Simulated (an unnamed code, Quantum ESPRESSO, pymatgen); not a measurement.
## RuSe2: a ladder of relaxations against experiment

A determination of RuSe2 (doi:10.1107/S0108270190001925, 1990; from the Crystallography Open Database) has the symmetry Pa-3 by its coordinates and, in the standard setting, a = 5.9336 Å; the temperature isn't stated. Of 1 other database entry left by a screen for date, conditions and known doubts (one for each paper, copies merged, outliers from papers on other subjects dropped), 1 agrees within 0.3 % on the edges; its volume differs by +0.1 %. The calculations give a static lattice, without the thermal and zero-point expansion that the measured cell holds, so a cell somewhat smaller than measured can be the better one. How near does each level of theory come, and at what cost?

Method: plane-wave DFT, scalar-relativistic, without spin-orbit coupling; levels PBEsol, LDA and PBEsol-D3(BJ), program as each step says, in the unnamed code.

Most raw output is cut from this account.

## 1. Starting point

Symmetry: Pa-3, No. 205, cubic system. Conventional cell: a = 5.934 Å, b = 5.934 Å, c = 5.934 Å, α = 90.00°, β = 90.00°, γ = 90.00°. Nearest to Ru lie 6 Se at 2.47 Å. Nearest to Se lie 1 Se at 2.45 Å and 3 Ru at 2.47 Å. Farther neighbours and most contacts between anions are not listed.

## 2. PBEsol, the base run

The work starts with PBEsol at the base settings of this series. The cutoff is 420 eV.

input.yaml reads:

```yaml
crystal:
  lattice:
    - [5.9336, 0.0, 0.0]
    - [0.0, 5.9336, 0.0]
    - [0.0, 0.0, 5.9336]
  atoms:
    - { symbol: Ru, position: [0.0, 0.0, 0.0] }
    - { symbol: Ru, position: [0.5, 0.0, 0.5] }
    - { symbol: Ru, position: [0.5, 0.5, 0.0] }
    - { symbol: Ru, position: [0.0, 0.5, 0.5] }
    - { symbol: Se, position: [0.38065, 0.38065, 0.38065] }
    - { symbol: Se, position: [0.11935, 0.61935, 0.88065] }
    - { symbol: Se, position: [0.88065, 0.11935, 0.61935] }
    - { symbol: Se, position: [0.61935, 0.88065, 0.11935] }
    - { symbol: Se, position: [0.61935, 0.61935, 0.61935] }
    - { symbol: Se, position: [0.88065, 0.38065, 0.11935] }
    - { symbol: Se, position: [0.11935, 0.88065, 0.38065] }
    - { symbol: Se, position: [0.38065, 0.11935, 0.88065] }
kpoints:
  mp_grid: { grid: [5, 5, 5] }
scf:
  occupations: { method: fermi_dirac, width: 0.05 }
hamiltonian:
  xc: pbesol
  pseudopotentials: { kind: paw, paw: { folder: soft_1 }, xc_functional: pbe }
relax:
  f_tol: 0.01
  max_steps: 60
  cell: { stress_tol: 0.02 }
output:
  forces: true
  stress: true
  write_density: true
  write_potential: true
  elf: true
  volumetric_format: npy
```

Started as:

```sh
> dft run input.yaml --threads 4 --pin off --max-ram 8192MiB --backend cpu --events-out ev --progress --plain --runs-dir out
```

The job ended after 19 s (4 threads of Arm Neoverse V2, shared host; peak memory 0.99 GiB).

The PAW files were generated with PBE; the program regenerates their frozen core and local potential for this functional.

Step by step:

```csv
step,energy less that of the first step (eV),largest force component (eV/Å),pressure (GPa),volume (Å³)
1,0.0000,0.1693,-1.24,208.91
2,-0.0278,0.0076,0.98,205.93
3,-0.0308,0.0006,-0.05,207.23
4,-0.0308,0.0000,0.00,207.17
5*,-0.0298,0.0000,0.00,207.17
```

Relaxation steps marked * repeat the geometry before them on a plane-wave basis chosen anew for their cell, so energy and pressure can jump there.

Forces are held to the 24 operations that the run works with; a distortion that breaks them can't arise in this run.

```csv
"conventional cell, symmetrised",before,after,change
a (Å),5.934,5.917,-0.3 %
b (Å),5.934,5.917,-0.3 %
c (Å),5.934,5.917,-0.3 %
volume (Å³/atom),17.41,17.26,-0.8 %
```

The atoms that moved most (Å, as changes of fractional coordinates times the final cell):

```csv
atom,dx,dy,dz,length
Se5,-0.012,-0.012,-0.012,0.020
Se12,-0.012,0.012,-0.012,0.020
Se11,0.012,-0.012,-0.012,0.020
Se10,-0.012,-0.012,0.012,0.020
Se9,0.012,0.012,0.012,0.020
Se8,0.012,-0.012,0.012,0.020
Se6,0.012,0.012,-0.012,0.020
Se7,-0.012,0.012,0.012,0.020
```

The relaxed structure:

```cif
data_structure
_symmetry_space_group_name_H-M 'P 1'
_symmetry_Int_Tables_number 1
_cell_length_a 5.9171
_cell_length_b 5.9171
_cell_length_c 5.9171
_cell_angle_alpha 90.000
_cell_angle_beta 90.000
_cell_angle_gamma 90.000
_cell_volume 207.17
loop_
_atom_site_label
_atom_site_type_symbol
_atom_site_fract_x
_atom_site_fract_y
_atom_site_fract_z
_atom_site_occupancy
Ru1 Ru 0.00000 0.00000 0.00000 1
Ru2 Ru 0.50000 0.00000 0.50000 1
Ru3 Ru 0.50000 0.50000 0.00000 1
Ru4 Ru 0.00000 0.50000 0.50000 1
Se5 Se 0.37871 0.37871 0.37871 1
Se6 Se 0.12129 0.62129 0.87871 1
Se7 Se 0.87871 0.12129 0.62129 1
Se8 Se 0.62129 0.87871 0.12129 1
Se9 Se 0.62129 0.62129 0.62129 1
Se10 Se 0.87871 0.37871 0.12129 1
Se11 Se 0.12129 0.87871 0.37871 1
Se12 Se 0.37871 0.12129 0.87871 1
```

Conventional cell: a = 5.9171 Å (-0.28 %); volume 17.264 Å³ an atom.

PBEsol: volume error -0.8 %.

ELF in the ac plane at fractional y = 0.121, with atoms of Se within 0.2 Å of it. It is the smooth field of the valence electrons, not physical close to the nuclei.

Ten even steps from '0' (0.06) to '9' (0.78), each cell a mean:
```
6437975784001235
4348930585001223
3248853785004664
7325889984137999
8411588742378768
8500243332489315
8500123454389526
7410123465269878
4211222345346776
1111222234322222
1111123222210000
1110011112100001
2210000011101222
2321100011111232
4433455432112222
5525898863111234
```
Columns run along a (5.9 Å), rows up along c (5.9 Å). Atoms in or near the plane, at fractional coordinates: Se at (0.88, 0.62), Se at (0.38, 0.88).

Valence density in the ac plane at fractional y = 0.121, with atoms of Se within 0.2 Å of it. It is the smooth field of the valence electrons, not physical close to the nuclei.

Values in e/Å³, 16 rows by 16 columns, each cell a mean:
```
 2  1  1  1  1  5  9  3  1  0  0  0  0  0  1  2
 1  1  0  1  2 20 41  9  1  0  0  0  0  0  0  1
 0  0  0  0  1 10 20  5  1  0  0  0  0  0  0  0
 0  0  0  0  1  1  2  1  1  0  0  0  0  1  1  1
 1  0  0  0  0  0  1  1  0  0  0  0  1  4  8  2
 1  0  0  0  0  0  0  1  1  0  0  1  2 18 38  8
 1  0  0  0  0  0  1  1  2  1  0  1  2 12 25  6
 1  0  0  0  0  0  1  2  3  2  1  0  1  2  2  1
 0  0  0  0  0  0  1  2  2  1  0  0  0  0  0  0
 0  0  0  0  0  0  0  1  1  1  0  0  0  0  0  0
 0  0  0  0  0  0  0  0  0  0  0  0  0  0  0  0
 0  0  0  0  0  0  0  0  0  0  0  0  0  0  0  0
 0  0  0  0  0  0  0  0  0  0  0  0  0  0  0  0
 1  0  0  0  0  0  0  0  0  0  0  0  0  0  0  0
 1  1  0  0  0  0  0  0  0  0  0  0  0  0  1  1
 3  2  1  0  1  1  1  1  0  0  0  0  0  0  1  2
```
Columns run along a (5.9 Å), rows up along c (5.9 Å). Atoms in or near the plane, at fractional coordinates: Se at (0.88, 0.62), Se at (0.38, 0.88).

## 3. LDA

The local density approximation comes next; it usually gives cells that are too small.

input.yaml, as its differences from that of step 2:

```diff
@@ -23,3 +23,3 @@
 hamiltonian:
-  xc: pbesol
+  xc: lda
   pseudopotentials: { kind: paw, paw: { folder: soft_1 }, xc_functional: pbe }
@@ -32,5 +32 @@
   stress: true
-  write_density: true
-  write_potential: true
-  elf: true
-  volumetric_format: npy
```

Elapsed: 19 s, on 4 threads; peak memory 0.97 GiB; 75 s of CPU time.

Conventional cell: a = 5.8808 Å (-0.89 %); volume 16.948 Å³ an atom.

LDA: volume error -2.6 %, against -0.8 % for PBEsol; the edges move by 0.61 % at most.

## 4. PBEsol (QE, GBRV)

PBEsol is run once more in Quantum ESPRESSO, as an independent check.

pw.in reads:

```
&control
  calculation = 'vc-relax'
  pseudo_dir = './'
  outdir = './tmp'
  disk_io = 'none'
  tstress = .true.
  tprnfor = .true.
  forc_conv_thr = 3.89e-04
  etot_conv_thr = 1.0e-4
  nstep = 60
/
&system
  ibrav = 0
  nat = 12
  ntyp = 2
  ecutwfc = 40
  ecutrho = 240
  occupations = 'smearing'
  smearing = 'fd'
  degauss = 0.00367
/
&electrons
  conv_thr = 6.0e-08
  mixing_beta = 0.4
  electron_maxstep = 120
/
&ions
/
&cell
  press_conv_thr = 0.15
/
ATOMIC_SPECIES
  Ru 101.070 ru_pbesol_v1.2.uspp.F.UPF
  Se 78.971 se_pbesol_v1.uspp.F.UPF
CELL_PARAMETERS angstrom
  5.93360000 0.00000000 0.00000000
  0.00000000 5.93360000 0.00000000
  0.00000000 0.00000000 5.93360000
ATOMIC_POSITIONS crystal
  Ru 0.00000000 0.00000000 0.00000000
  Ru 0.50000000 0.00000000 0.50000000
  Ru 0.50000000 0.50000000 0.00000000
  Ru 0.00000000 0.50000000 0.50000000
  Se 0.38065000 0.38065000 0.38065000
  Se 0.11935000 0.61935000 0.88065000
  Se 0.88065000 0.11935000 0.61935000
  Se 0.61935000 0.88065000 0.11935000
  Se 0.61935000 0.61935000 0.61935000
  Se 0.88065000 0.38065000 0.11935000
  Se 0.11935000 0.88065000 0.38065000
  Se 0.38065000 0.11935000 0.88065000
K_POINTS automatic
  5 5 5 0 0 0
```

Started as:

```sh
> OMP_NUM_THREADS=1 mpirun -n 4 pw.x -nk 4 -in pw.in > pw.x.log
```

Conventional cell: a = 5.9138 Å (-0.33 %); volume 17.235 Å³ an atom.

PBEsol (QE, GBRV): volume error -1.0 %, against -0.8 % for PBEsol; the edges move by 0.06 % at most.

## 5. LDA (QE, GBRV)

Another program, Quantum ESPRESSO, with other potentials tests how much of the LDA result belongs to the implementation.

pw.in, as its differences from that of step 4:

```diff
@@ -32,4 +32,4 @@
 ATOMIC_SPECIES
-  Ru 101.070 ru_pbesol_v1.2.uspp.F.UPF
-  Se 78.971 se_pbesol_v1.uspp.F.UPF
+  Ru 101.070 ru_lda_v1.2.uspp.F.UPF
+  Se 78.971 se_lda_v1.uspp.F.UPF
 CELL_PARAMETERS angstrom
```

Conventional cell: a = 5.8799 Å (-0.91 %); volume 16.940 Å³ an atom.

LDA (QE, GBRV): volume error -2.7 %, against -2.6 % for LDA; the edges move by 0.02 % at most.

## 6. PBEsol-D3(BJ)

Semilocal functionals miss long-range dispersion, so an attractive term is added, which should shrink the cell.

input.yaml, as its differences from that of step 3:

```diff
@@ -23,4 +23,5 @@
 hamiltonian:
-  xc: lda
+  xc: pbesol
   pseudopotentials: { kind: paw, paw: { folder: soft_1 }, xc_functional: pbe }
+  dispersion: d3bj
 relax:
```

Started as:

```sh
> dft run input.yaml --threads 4 --pin off --max-ram 8192MiB --backend cpu --events-out ev --progress --plain --runs-dir out
```

It took 16 s on 4 threads; peak memory 0.98 GiB; 61 s of CPU time.

Conventional cell: a = 5.8658 Å (-1.14 %); volume 16.819 Å³ an atom.

PBEsol-D3(BJ): volume error -3.4 %, against -0.8 % for PBEsol; the edges move by 0.87 % at most.

## 7. All runs together

```csv
run,Δa (%),ΔV (%),largest atom shift from the start (Å),wall time
PBEsol,-0.28,-0.8,0.020,19 s
LDA,-0.89,-2.6,0.021,19 s
"PBEsol (QE, GBRV)",-0.33,-1.0,0.020,–
"LDA (QE, GBRV)",-0.91,-2.7,0.022,–
PBEsol-D3(BJ),-1.14,-3.4,0.020,16 s
```

Shifts are changes of fractional coordinates times the final cell. The unnamed code times are on 4 threads of Arm Neoverse V2, shared host.

## 8. Summary of results

```
measured volume                            : 17.409 Å³ an atom
range over the levels shown, base settings : -3.4 to -0.8 %
a, PBEsol                                  : 5.9171 Å (measured 5.9336 Å)
```

In words: Among the levels shown here at base settings, second runs of a level in another program or with other potentials apart, nearest the measured volume is PBEsol (-0.8 %) and furthest PBEsol-D3(BJ) (-3.4 %). Thermal and zero-point motion add to the measured volume, from a few tenths of a percent in stiff or open networks to a few percent in soft salts, soft metals and crystals of the lightest elements, and a static lattice lacks it, so the fair target lies somewhat below the measured value, by an amount that wasn't calculated. The order among levels that lie close together is therefore not settled, and convergence was looked at for the base level at most. PBEsol adds 1.8 points of volume to LDA, and both lie below the measurement. Dispersion changes the volume by -2.6 points in PBEsol-D3(BJ). PBEsol (QE, GBRV) lands -0.2 points from the PBEsol run in the unnamed code; its own cutoff and mesh weren't tested. LDA (QE, GBRV) lands 0.0 points from the LDA run in the unnamed code; its own cutoff and mesh weren't tested. No denser mesh or higher cutoff was run at the base level, so convergence in that isn't shown. Among the unnamed-code levels shown, wall times run from 16 s (PBEsol-D3(BJ)) to 19 s (LDA); they depend on the number of relaxation steps and on a shared host as well as on the functional. The series held 1 more run that this account leaves out. A further level at base settings is among them, so «nearest», «furthest» and the ranges hold for the levels shown alone.

[Logs are printed without paths, hosts, clocks, repeated set-up lines and the standing remarks that a program may print on its own settings, such as how far it seeks lower states.]

[Hosts, paths, dates, database ids (printed as entryN), source tags and the programs' standing remarks are cut or masked in the printed files.]

[Quantum ESPRESSO's closing line is left out.]

[This study's Quantum ESPRESSO runs used version 7.5.]
